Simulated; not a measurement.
# GaN (F-43m): modes against uniaxial strain along [001]

Aim: how do the optical modes of GaN (F-43m) shift and split under this strain?

Program: an electronic-structure code. Level of theory: DFT PBE, scalar-relativistic, plane waves, PAW; PAW set soft_1. Results are calculated unless marked as measured.

**1. Set-up**

It takes space group F-43m (No. 216, cubic). The conventional cell has a = 4.507 Å, b = 4.507 Å, c = 4.507 Å, α = 90.00°, β = 90.00°, γ = 90.00°. N has 4 Ga at 1.95 Å nearest. Nearest to Ga lie 4 N at 1.95 Å. Farther neighbours and most contacts between anions are not listed.

Coordinates:

```cif
data_structure
_symmetry_space_group_name_H-M 'F-43m'
_symmetry_Int_Tables_number 216
_cell_length_a 4.5070
_cell_length_b 4.5070
_cell_length_c 4.5070
_cell_angle_alpha 90.000
_cell_angle_beta 90.000
_cell_angle_gamma 90.000
_cell_volume 91.55
loop_
_atom_site_label
_atom_site_type_symbol
_atom_site_symmetry_multiplicity
_atom_site_Wyckoff_symbol
_atom_site_fract_x
_atom_site_fract_y
_atom_site_fract_z
_atom_site_occupancy
N1 N 4 d 0.25000 0.25000 0.75000 1
Ga1 Ga 4 a 0.00000 0.00000 0.00000 1
```

**2. Bringing the structure to rest**

Harmonic phonons are second derivatives at a point where the forces vanish, and they are wanted at zero stress, so atoms and cell are relaxed first.

Contents of input.yaml:

```yaml
crystal:
  lattice:
    - [0.0, 2.2535006075, 2.2535006075]
    - [2.2535006075, 0.0, 2.2535006075]
    - [2.2535006075, 2.2535006075, 0.0]
  atoms:
    - { symbol: "N", position: [0.25, 0.25, 0.25] }
    - { symbol: Ga, position: [0.0, 0.0, 0.0] }
kpoints:
  mp_grid: { grid: [10, 10, 10] }
hamiltonian:
  xc: pbe
  pseudopotentials: { kind: paw, paw: { folder: soft_1 } }
scf:
  occupations: { method: gaussian, width: 0.02 }
output:
  forces: true
  stress: true
  eigenvalues: true
  write_density: true
  write_potential: true
  elf: true
  volumetric_format: npy
relax:
  adjacent_minimum: "off"
  f_tol: 0.005
  max_steps: 80
  cell: { stress_tol: 0.05 }
```

Launch:

```sh
> dft run input.yaml --threads 4 --pin off --max-ram 10240MiB --backend cpu --events-out ev --progress --plain --runs-dir out
```

Numbers of over 12 decimals in the logs are rounded to 6 here.

The log of the run:

```text
Engine: dft, x86_64-unknown-linux-gnu
Pseudopotentials: kind: paw
Pseudopotential: N, paw, valence charge 5, recommended cutoff 420 eV (normal), soft_1/N.paw
Pseudopotential: Ga, paw, valence charge 13, recommended cutoff 420 eV (normal), soft_1/Ga.paw
Functional definition: PBE
  parameter kappa = 0.804
  parameter beta = 0.066725
  exchange = pbe_x(kappa = kappa, mu = beta*pi^2/3)
  correlation = pbe_c(beta = beta)
Crystal: 2 atoms, lattice volume = 22.888 Å³
Basis set: ecut = 420 eV, 459 PW (Γ), exchange–correlation on 48×48×48 points (8 copies of the dense FFT grid, shifted against one another)
Bands: 13, of which v1, the nominal top of the filled ones, is band 9 counted from 1 (8 counted from 0)
Symmetry: 24 space group operations
Space group: F-43m (ITA 216), of the structure as read, at distance tolerance 2.8e-5 Å
k-points: 47 of 1000 (time reversal used)
Non-local potential: N, projectors of the file, l = 0: 2, l = 1: 2, l = 2: 1
Non-local potential: Ga, projectors of the file, l = 0: 2, l = 1: 2, l = 2: 3, l = 3: 1
PAW form: soft (Blöchl's): semilocal exchange-correlation on the pseudo side does not see the compensation charge
PAW one-centre angular grid: N, 110 points (default); XC on 64 Gauss nodes
PAW one-centre angular grid: Ga, 590 points (default); XC on 64 Gauss nodes
Initial density: superposition of atomic densities (chi_scale 0.1, normalization cell, long waves kept (reshape's long-wave potential 0.00 eV rms))
Initial wavefunctions: pseudopotential atomic-orbital guess
Functional: x = pbe(κ = 0.804, μ = 0.219515), c = pbe(β = 0.066725)
SCF iter   1: F=—  HF=-4168.581873 eV  |F-HF|=—  |Δ(HF+E_count)|=         —  Δρ=1.12e-1  dr2=2.52e0  ethr=3.10e-3  ⟨swp⟩=4.7  Hψ=3128  notcnv=0
preconditioner: auto → none  [insulator: Δε(μ)=2.563 eV  Ē_g=19.105 eV  σ=0.020 eV  W_gap=1.00  n_scr=8 (ndim 8)  ℏωp=32.9 eV  f_vac=0.000  D(μ)=0.00/eV (n_scr^D=0)  ε∞_Penn≈4.0]
SCF iter   2: F=—  HF=-4167.982817 eV  |F-HF|=—  |Δ(HF+E_count)|=   5.99e-1  Δρ=4.32e-2  dr2=3.63e-1  ethr=3.10e-3  ⟨swp⟩=2.7  Hψ=1515  notcnv=0
SCF iter   3: F=—  HF=-4167.910080 eV  |F-HF|=—  |Δ(HF+E_count)|=   7.27e-2  Δρ=1.18e-2  dr2=1.32e-2  ethr=2.01e-3  ⟨swp⟩=2.6  Hψ=1083  notcnv=0
SCF iter   4: F=—  HF=-4167.903155 eV  |F-HF|=—  |Δ(HF+E_count)|=   6.93e-3  Δρ=2.12e-3  dr2=5.16e-4  ethr=7.31e-5  ⟨swp⟩=2.0  Hψ=1297  notcnv=0
SCF iter   5: F=—  HF=-4167.902996 eV  |F-HF|=—  |Δ(HF+E_count)|=   1.59e-4  Δρ=3.58e-4  dr2=1.27e-5  ethr=2.86e-6  ⟨swp⟩=2.0  Hψ=1216  notcnv=0
SCF iter   6: F=—  HF=-4167.903009 eV  |F-HF|=—  |Δ(HF+E_count)|=   1.30e-5  Δρ=2.39e-5  dr2=7.54e-8  ethr=5.56e-10  ⟨swp⟩=7.0  Hψ=4544  notcnv=0
SCF iter   7: F=-4167.903009 eV  HF=-4167.903009 eV  |F-HF|=3.58e-10  |Δ(HF+E_count)|=   1.09e-7  Δρ=1.79e-6  dr2=5.91e-10  ethr=4.19e-10  ⟨swp⟩=4.9  Hψ=3267  notcnv=0
SCF 1 converged in 7 iterations: F = -4167.903009 eV  dr2 = 5.91e-10
  greatest PAW one-centre occupation: 0.995 electrons in one spin orbital (limit 2), on the Ga atom at site 1 (counted from 0), in its partial waves of l = 2
relax step   1: F+E_penalty+E_count = -4167.90300878 eV  Δ(F+E_penalty+E_count) = +0.000e0 eV  max|allowed force component| = 1.388e-17 eV/Å  Δτ_max = 0.0000 Å  P = +5.058 GPa  Ω = 22.888 Å³  (7 SCF iters, dr2 threshold 1.00e-7 eV, accepted)
Crystal: 2 atoms, lattice volume = 23.255 Å³
Initial density: handed on by an earlier stage of this run
Initial wavefunctions: those handed on with the density
iter 1 solved again at ethr=1.32e-5 eV; its pass at ethr=3.10e-3 eV (dr2=2.37e-3 eV) is discarded
SCF iter   1: F=—  HF=-4167.911023 eV  |F-HF|=—  |Δ(HF+E_count)|=         —  Δρ=3.10e-3  dr2=2.41e-3  ethr=1.32e-5  ⟨swp⟩=2.0  Hψ=3794  notcnv=0
preconditioner: auto → none  [insulator: Δε(μ)=1.594 eV  Ē_g=18.625 eV  σ=0.020 eV  W_gap=1.00  n_scr=8 (ndim 8)  ℏωp=32.7 eV  f_vac=0.003  D(μ)=0.00/eV (n_scr^D=0)  ε∞_Penn≈4.1]
SCF iter   2: F=—  HF=-4167.910482 eV  |F-HF|=—  |Δ(HF+E_count)|=   5.42e-4  Δρ=1.08e-3  dr2=3.42e-4  ethr=1.32e-5  ⟨swp⟩=2.7  Hψ=1032  notcnv=0
SCF iter   3: F=—  HF=-4167.910423 eV  |F-HF|=—  |Δ(HF+E_count)|=   5.88e-5  Δρ=3.10e-4  dr2=1.11e-5  ethr=1.90e-6  ⟨swp⟩=2.8  Hψ=1000  notcnv=0
SCF iter   4: F=—  HF=-4167.910418 eV  |F-HF|=—  |Δ(HF+E_count)|=   4.80e-6  Δρ=9.48e-5  dr2=9.53e-7  ethr=6.17e-8  ⟨swp⟩=2.1  Hψ=945  notcnv=0
iter 5 did not close the SCF: its close was put off for the readings that it lacked (scf_convergence_deferred on its scf_iter line)
SCF iter   5: F=-4167.910419 eV  HF=-4167.910419 eV  |F-HF|=4.25e-9  |Δ(HF+E_count)|=   7.42e-7  Δρ=7.39e-6  dr2=8.25e-9  ethr=5.29e-9  ⟨swp⟩=2.3  Hψ=853  notcnv=0
SCF iter   6: F=-4167.910419 eV  HF=-4167.910419 eV  |F-HF|=2.40e-10  |Δ(HF+E_count)|=   1.01e-8  Δρ=1.09e-6  dr2=1.45e-10  ethr=4.58e-11  ⟨swp⟩=4.3  Hψ=3129  notcnv=0
SCF 2 converged in 6 iterations: F = -4167.910419 eV  dr2 = 1.45e-10
relax step   2: F+E_penalty+E_count = -4167.91041905 eV  Δ(F+E_penalty+E_count) = -7.410e-3 eV  max|allowed force component| = 4.106e-17 eV/Å  Δτ_max = 0.0000 Å  P = +2.031 GPa  Ω = 23.255 Å³  energy of the carried Pulay correction = -6.753e-4 eV  (6 SCF iters, dr2 threshold 2.00e-7 eV, accepted)
Crystal: 2 atoms, lattice volume = 23.509 Å³
iter 1 solved again at ethr=5.92e-6 eV; its pass at ethr=3.10e-3 eV (dr2=1.07e-3 eV) is discarded
SCF iter   1: F=—  HF=-4167.911890 eV  |F-HF|=—  |Δ(HF+E_count)|=         —  Δρ=2.07e-3  dr2=1.09e-3  ethr=5.92e-6  ⟨swp⟩=2.0  Hψ=3778  notcnv=0
preconditioner: auto → none  [insulator: Δε(μ)=1.532 eV  Ē_g=18.547 eV  σ=0.020 eV  W_gap=1.00  n_scr=8 (ndim 8)  ℏωp=32.5 eV  f_vac=0.003  D(μ)=0.00/eV (n_scr^D=0)  ε∞_Penn≈4.1]
SCF iter   2: F=—  HF=-4167.911646 eV  |F-HF|=—  |Δ(HF+E_count)|=   2.45e-4  Δρ=7.26e-4  dr2=1.56e-4  ethr=5.92e-6  ⟨swp⟩=2.0  Hψ=897  notcnv=0
SCF iter   3: F=—  HF=-4167.911622 eV  |F-HF|=—  |Δ(HF+E_count)|=   2.38e-5  Δρ=2.05e-4  dr2=4.91e-6  ethr=8.67e-7  ⟨swp⟩=2.9  Hψ=1002  notcnv=0
SCF iter   4: F=—  HF=-4167.911619 eV  |F-HF|=—  |Δ(HF+E_count)|=   3.17e-6  Δρ=6.32e-5  dr2=4.30e-7  ethr=2.73e-8  ⟨swp⟩=2.1  Hψ=957  notcnv=0
iter 5 did not close the SCF: its close was put off for the readings that it lacked (scf_convergence_deferred on its scf_iter line)
SCF iter   5: F=-4167.911619 eV  HF=-4167.911619 eV  |F-HF|=3.09e-9  |Δ(HF+E_count)|=   3.62e-7  Δρ=4.94e-6  dr2=3.97e-9  ethr=2.39e-9  ⟨swp⟩=2.6  Hψ=983  notcnv=0
SCF iter   6: F=-4167.911619 eV  HF=-4167.911619 eV  |F-HF|=1.44e-10  |Δ(HF+E_count)|=   5.04e-9  Δρ=7.38e-7  dr2=7.13e-11  ethr=2.21e-11  ⟨swp⟩=4.3  Hψ=3117  notcnv=0
SCF 3 converged in 6 iterations: F = -4167.911619 eV  dr2 = 7.13e-11
relax step   3: F+E_penalty+E_count = -4167.91161899 eV  Δ(F+E_penalty+E_count) = -1.200e-3 eV  max|allowed force component| = 3.238e-17 eV/Å  Δτ_max = 0.0000 Å  P = +0.086 GPa  Ω = 23.509 Å³  energy of the carried Pulay correction = -1.134e-3 eV  (6 SCF iters, dr2 threshold 2.00e-7 eV, accepted)
[...]
relax step   4: F+E_penalty+E_count = -4167.91160174 eV  Δ(F+E_penalty+E_count) = +1.725e-5 eV  max|allowed force component| = 4.106e-17 eV/Å  Δτ_max = 0.0000 Å  P = +0.002 GPa  Ω = 23.520 Å³  energy of the carried Pulay correction = -1.155e-3 eV  (6 SCF iters, accepted)
[...]
relax step   5: F+E_penalty+E_count = -4167.91294787 eV  Δ(F+E_penalty+E_count) = -1.346e-3 eV  max|allowed force component| = 3.759e-17 eV/Å  Δτ_max = 0.0000 Å  P = +0.081 GPa  Ω = 23.520 Å³  stress off target by 8.12e-2 GPa  SCF on the basis re-selected at this cell (its energy is not comparable with the rows above)  (6 SCF iters)
[...]
relax step   6: F+E_penalty+E_count = -4167.91293119 eV  Δ(F+E_penalty+E_count) = +1.668e-5 eV  max|allowed force component| = 2.082e-17 eV/Å  Δτ_max = 0.0000 Å  P = +0.001 GPa  Ω = 23.531 Å³  energy of the carried Pulay correction = -1.948e-5 eV  (6 SCF iters, accepted)
iter 1 solved again at ethr=2.72e-8 eV; its pass at ethr=3.10e-3 eV (dr2=4.89e-6 eV) is discarded
SCF iter   1: F=—  HF=-4167.912931 eV  |F-HF|=—  |Δ(HF+E_count)|=         —  Δρ=2.07e-7  dr2=2.50e-12  ethr=2.72e-8  ⟨swp⟩=3.1  Hψ=4992  notcnv=0
eigensolver tolerance schedule: the retry pair's looser diagonalisation over-reported the residual by 1955206.36 of it (diagonalisation noise at an unbounded share of the residual, at the tolerance the schedule requests for it); recorded, not acted on — ethr = c·dr2/N_el stays at c = 1.0e-1
SCF iter   2: F=—  HF=-4167.912931 eV  |F-HF|=—  |Δ(HF+E_count)|=   2.79e-7  Δρ=1.07e-7  dr2=8.50e-13  ethr=1.00e-12  ⟨swp⟩=2.3  Hψ=1088  notcnv=0
iter 3 did not close the SCF: its close was put off for the readings that it lacked (scf_convergence_deferred on its scf_iter line)
SCF iter   3: F=-4167.912931 eV  HF=-4167.912931 eV  |F-HF|=1.82e-12  |Δ(HF+E_count)|=  1.82e-12  Δρ=7.19e-8  dr2=3.54e-13  ethr=1.00e-12  ⟨swp⟩=1.0  Hψ=611  notcnv=0
iter 4 did not close the SCF: its close was put off for the readings that it lacked (scf_convergence_deferred on its scf_iter line)
SCF iter   4: F=-4167.912931 eV  HF=-4167.912931 eV  |F-HF|=9.09e-13  |Δ(HF+E_count)|=  9.09e-13  Δρ=2.91e-8  dr2=6.30e-14  ethr=1.00e-12  ⟨swp⟩=1.0  Hψ=611  notcnv=0
iter 5 did not close the SCF: its close was put off for the readings that it lacked (scf_convergence_deferred on its scf_iter line)
SCF iter   5: F=-4167.912931 eV  HF=-4167.912931 eV  |F-HF|=0.00e0  |Δ(HF+E_count)|=  9.09e-13  Δρ=1.48e-9  dr2=5.75e-16  ethr=1.00e-12  ⟨swp⟩=1.0  Hψ=611  notcnv=0
iter 6 did not close the SCF: its close was put off for the readings that it lacked (scf_convergence_deferred on its scf_iter line)
SCF iter   6: F=-4167.912931 eV  HF=-4167.912931 eV  |F-HF|=9.09e-13  |Δ(HF+E_count)|=  9.09e-13  Δρ=5.96e-10  dr2=2.48e-17  ethr=1.00e-12  ⟨swp⟩=1.0  Hψ=611  notcnv=0
SCF iter   7: F=-4167.912931 eV  HF=-4167.912931 eV  |F-HF|=9.09e-13  |Δ(HF+E_count)|=  9.09e-13  Δρ=8.39e-10  dr2=4.74e-17  ethr=1.00e-12  ⟨swp⟩=2.0  Hψ=1581  notcnv=0
SCF 7 converged in 7 iterations: F = -4167.912931 eV  dr2 = 4.74e-17
relax step   7: F+E_penalty+E_count = -4167.91293119 eV  Δ(F+E_penalty+E_count) = +0.000e0 eV  max|allowed force component| = 3.701e-17 eV/Å  Δτ_max = 0.0000 Å  P = +0.002 GPa  Ω = 23.531 Å³  stress off target by 1.65e-3 GPa  SCF on the basis re-selected at this cell (its energy is not comparable with the rows above)  (7 SCF iters)
basis re-selected at this cell: Δ(F+E_penalty+E_count) = +0.000e0 eV, ΔP = +0.001 GPa vs the last step (what re-selecting the basis moved, of the pressure what is left beyond the Pulay correction that the steps carried, after the strain that the cell walked since its last selection, with what the two solves' SCF thresholds leave and, on support functions, any second-order correction that the steps lacked; it is no me [...]
SCF converged after 7 iterations
Free energy (F): -4167.912931 eV
Harris-Foulkes:  -4167.912931 eV  (|F-HF|=9.09e-13)
Internal energy: -4167.912931 eV  (E = F + TS)
E sigma→0 (E₀):  -4167.912931 eV
Fermi energy:    9.994622 eV
--- Per-component energies (eV) ---
  E_band       = -12.469368
  E_kinetic    = 239.705570
  E_local      = -1436.117819  (includes V_loc(G=0)·N_el)
  E_nonlocal   = -54.832816
  E_hartree    = 902.513708
  E_xc         = -121.961588
  E_vxc        = -130.459244  (∫ρ·V_xc dr)
  E_paw        = -2124.382431  (= ΣΔE_a)
  E_vpaw       = -435.793220  (= ΣTr[D̂ρ^β])
  E_aug_tail   = 0.000745  (compensation charges beyond the density's cutoff)
  E_ewald      = -1572.838300
  E_smearing   = -0.000000  (= −TS)
  E_closure    = -0.000000  (closes the sum)
  Σ components = -4167.912931   (vs F -4167.912931, Δ=0.00e0)
--- Forces (eV/Å), atoms counted from 1 ---
  atom   1  N     -0.00000000    -0.00000000     0.00000000
  atom   2  Ga    -0.00000000    -0.00000000     0.00000000
  max |Σ_I F_I| component: 1.67e-16 eV/Å
--- Stress (GPa, compression-positive) ---
        0.001647      -0.000000      -0.000000
       -0.000000       0.001647       0.000000
       -0.000000       0.000000       0.001647
  P = ⅓ Tr σ = 0.0016 GPa (0.016 kbar)
--- Band table (eV; the first three rows and the last of 47) ---
  k-point 0: bands = [... 5 lower, -3.9484, 9.2238, 9.2238, 9.2238, 10.7651, 19.3677, 19.3677, 19.3677]
  k-point 1: bands = [... 5 lower, -3.9496, 8.1122, 9.1210, 9.1210, 11.6460, 18.8681, 19.5254, 19.5254]
  k-point 2: bands = [... 5 lower, -3.9483, 6.3396, 8.8681, 8.8681, 12.7184, 18.0927, 19.7819, 19.7819]
  k-point 46: bands = [... 5 lower, -2.0163, 3.5807, 5.7546, 5.7974, 15.0002, 17.1622, 19.7248, 20.2871]
--- Relaxed structure (5 steps of the walk, 5 accepted, 2 SCFs on fresh bases) ---
  F+E_penalty+E_count = -4167.91293119 eV   max|allowed force component| = 3.701e-17 eV/Å   (the final SCF, on the basis selected at the relaxed cell)
  cell:  # Å, volume = 23.5309 Å³
    - [0, 2.274414, 2.274414]
    - [2.274414, 0, 2.274414]
    - [2.274414, 2.274414, 0]
  atoms:
    - { symbol: N, position: [0.25, 0.25, 0.25] }
    - { symbol: Ga, position: [0, 0, 0] }
```

Elapsed: 3.8 s, on 4 threads of Intel Xeon Platinum 8375C at 2.90GHz (Ice Lake), shared host; peak memory 0.39 GiB.

Step by step:

| step | energy less that of the first step (eV) | largest force component (eV/Å) | pressure (GPa) | volume (Å³) |
| --- | --- | --- | --- | --- |
| 1 | 0.0000 | 0.0000 | 5.06 | 22.89 |
| 2 | -0.0074 | 0.0000 | 2.03 | 23.26 |
| 3 | -0.0086 | 0.0000 | 0.09 | 23.51 |
| 4 | -0.0086 | 0.0000 | 0.00 | 23.52 |
| 5* | -0.0099 | 0.0000 | 0.08 | 23.52 |
| 6 | -0.0099 | 0.0000 | 0.00 | 23.53 |
| 7* | -0.0099 | 0.0000 | 0.00 | 23.53 |

Relaxation steps marked * repeat the geometry before them on a plane-wave basis chosen anew for their cell, so energy and pressure can jump there.

The run keeps the 24 symmetry operations that it works with, so distortions that break them were not tested.

| conventional cell, symmetrised | before | after | change |
| --- | --- | --- | --- |
| a (Å) | 4.507 | 4.549 | +0.9 % |
| b (Å) | 4.507 | 4.549 | +0.9 % |
| c (Å) | 4.507 | 4.549 | +0.9 % |
| volume (Å³/atom) | 11.44 | 11.77 | +2.8 % |

The relaxed structure:

```cif
data_structure
_symmetry_space_group_name_H-M 'P 1'
_symmetry_Int_Tables_number 1
_cell_length_a 3.2165
_cell_length_b 3.2165
_cell_length_c 3.2165
_cell_angle_alpha 60.000
_cell_angle_beta 60.000
_cell_angle_gamma 60.000
_cell_volume 23.53
loop_
_atom_site_label
_atom_site_type_symbol
_atom_site_fract_x
_atom_site_fract_y
_atom_site_fract_z
_atom_site_occupancy
N1 N 0.25000 0.25000 0.25000 1
Ga2 Ga 0.00000 0.00000 0.00000 1
```

Numbers from this step:

```
pressure          : 0.001647 GPa
gap on the k-mesh : 1.541 eV
volume per atom   : 11.77 Å³
```

Electrostatic potential energy in the ac plane of a cell with a along [110], b along [-110] and c along [001] of the cube at fractional y = 0.500, with atoms of N and Ga within 0.2 Å of it. With pseudopotentials it is smooth inside the atoms' cores, unlike the true potential.

Ten even steps from '_' (-36 eV) to '@' (41 eV), each cell a mean:
```
************************************
************************************
******++++++************++++++******
****++======++++******++======++++**
**++==**%%##++++****++==**%%##++++**
**++++%%@@@@**++++**++++%%@@@@**++++
++++==##@@@@++++++++++==##@@@@++++++
..--==++**++====::..--==++**++====::
__..++++++++++--____..++++++++++--__
__::++********==____::++********==__
--++**********++==--++**********++==
************************************
```
Columns run along a (6.4 Å; values clipped at the 3rd and 97th percentile), rows up along c (4.5 Å), edges of the conventional cell, whose origin can differ from the input's. Atoms in or near the plane, at fractional coordinates: N at (0.50, 0.25), N at (0.00, 0.25), Ga at (0.75, 0.50), Ga at (0.25, 0.50).

ELF in the ac plane of a cell with a along [110], b along [-110] and c along [001] of the cube at fractional y = 0.500, with atoms of N and Ga within 0.2 Å of it. It is the smooth field of the valence electrons, not physical close to the nuclei.

Values, 7 rows by 16 columns, each cell a mean:
```
0.15 0.10 0.05 0.04 0.04 0.04 0.07 0.14 0.15 0.10 0.05 0.04 0.04 0.04 0.07 0.14
0.04 0.06 0.11 0.14 0.15 0.13 0.08 0.04 0.04 0.06 0.11 0.14 0.15 0.13 0.08 0.04
0.10 0.15 0.19 0.14 0.12 0.18 0.17 0.12 0.10 0.15 0.19 0.14 0.12 0.18 0.17 0.12
0.54 0.38 0.19 0.04 0.04 0.11 0.29 0.50 0.54 0.38 0.19 0.04 0.04 0.11 0.29 0.50
0.61 0.77 0.47 0.19 0.16 0.32 0.69 0.70 0.61 0.77 0.47 0.19 0.16 0.32 0.69 0.70
0.45 0.73 0.59 0.21 0.13 0.42 0.73 0.58 0.45 0.73 0.59 0.21 0.13 0.42 0.73 0.58
0.66 0.52 0.24 0.05 0.03 0.14 0.41 0.62 0.66 0.52 0.24 0.05 0.03 0.14 0.41 0.62
```
Columns run along a (6.4 Å), rows up along c (4.5 Å), edges of the conventional cell, whose origin can differ from the input's. Atoms in or near the plane, at fractional coordinates: N at (0.50, 0.25), N at (0.00, 0.25), Ga at (0.75, 0.50), Ga at (0.25, 0.50).

Valence density in the ac plane of a cell with a along [110], b along [-110] and c along [001] of the cube at fractional y = 0.500, with atoms of N and Ga within 0.2 Å of it. It is the smooth field of the valence electrons, not physical close to the nuclei.

Ten steps, logarithmic in the rise over the least value, from '_' (0 e/Å³) to '@' (33 e/Å³), each cell a mean:
```
____________________________________
____________________________________
____________________________________
______........__________........____
____..==**++::________..==**++::____
__..::##@@%%==..____..::##@@%%==..__
::::::**%%##--::::::::::**%%##--::::
==--::::==--::--====--::::==--::--==
++==::......::--++++==::......::--++
++==::______..--==++==::______..--==
--::..________..----::..________..--
....____________......____________..
```
Columns run along a (6.4 Å), rows up along c (4.5 Å), edges of the conventional cell, whose origin can differ from the input's. Atoms in or near the plane, at fractional coordinates: N at (0.50, 0.25), N at (0.00, 0.25), Ga at (0.75, 0.50), Ga at (0.25, 0.50).

In this step the volume went from 11.44 to 11.77 Å³/atom.

**3. Tight relaxation**

A first tight relaxation and response on 12×12×12 k points, not shown, drew a warning on the mesh, so the tight relaxation is repeated on 16×16×16 points.

Contents of input.yaml:

```yaml
crystal:
  lattice:
    - [0.0, 2.2744141174, 2.2744141174]
    - [2.2744141174, 0.0, 2.2744141174]
    - [2.2744141174, 2.2744141174, 0.0]
  atoms:
    - { symbol: "N", position: [0.25, 0.25, 0.25] }
    - { symbol: Ga, position: [0.0, 0.0, 0.0] }
kpoints:
  mp_grid: { grid: [16, 16, 16] }
hamiltonian:
  xc: pbe
  pseudopotentials: { kind: paw, paw: { folder: soft_1 } }
scf:
  occupations: { method: fixed }
output:
  forces: true
  stress: true
  eigenvalues: true
relax:
  adjacent_minimum: "off"
  f_tol: 0.001
  max_steps: 60
  cell: { stress_tol: 0.01 }
```

The log of the run:

```text
[...]
Crystal: 2 atoms, lattice volume = 23.531 Å³
Basis set: ecut = 420 eV, 459 PW (Γ), exchange–correlation on 48×48×48 points (8 copies of the dense FFT grid, shifted against one another)
Bands: 13, of which v1, the nominal top of the filled ones, is band 9 counted from 1 (8 counted from 0)
Symmetry: 24 space group operations
[...]
k-points: 145 of 4096 (time reversal used)
[...]
k-point 144: bands = [... 5 lower, -1.9924, 3.6336, 5.6539, 5.7229, 15.3887, 17.3337, 19.2756, 20.2192]
--- Relaxed structure (1 steps of the walk, 1 accepted, 1 SCFs on fresh bases) ---
[...]
cell:  # Å, volume = 23.5309 Å³
    - [0.0, 2.2744141174, 2.2744141174]
    - [2.2744141174, 0.0, 2.2744141174]
    - [2.2744141174, 2.2744141174, 0.0]
  atoms:
    - { symbol: N, position: [0.25, 0.25, 0.25] }
    - { symbol: Ga, position: [0.0, 0.0, 0.0] }
[key lines of the parts left out:]
SCF converged after 6 iterations
Free energy (F): -4167.913027 eV
Fermi energy:    9.223664 eV
P = ⅓ Tr σ = 0.0061 GPa (0.061 kbar)
```

It took 2.3 s on 4 threads; peak memory 0.44 GiB; 7.8 s of CPU time.

Little changed from the start: no atom moved by 0.005 Å and no cell edge by 0.1 %.

This step gave:

| Property | Result |
| --- | --- |
| pressure | 0.006136 GPa |

The forces vanish by symmetry and the pressure is 0.006 GPa, within the tolerances set. The cell now holds 11.77 Å³/atom.

(Continued in part 2 of 3.)

[Logs are printed without paths, hosts, clocks, repeated set-up lines and the standing remarks that a program may print on its own settings, such as how far it seeks lower states.]

[Hosts, paths, dates, database ids (printed as entryN), source tags and the programs' standing remarks are cut or masked in the printed files.]
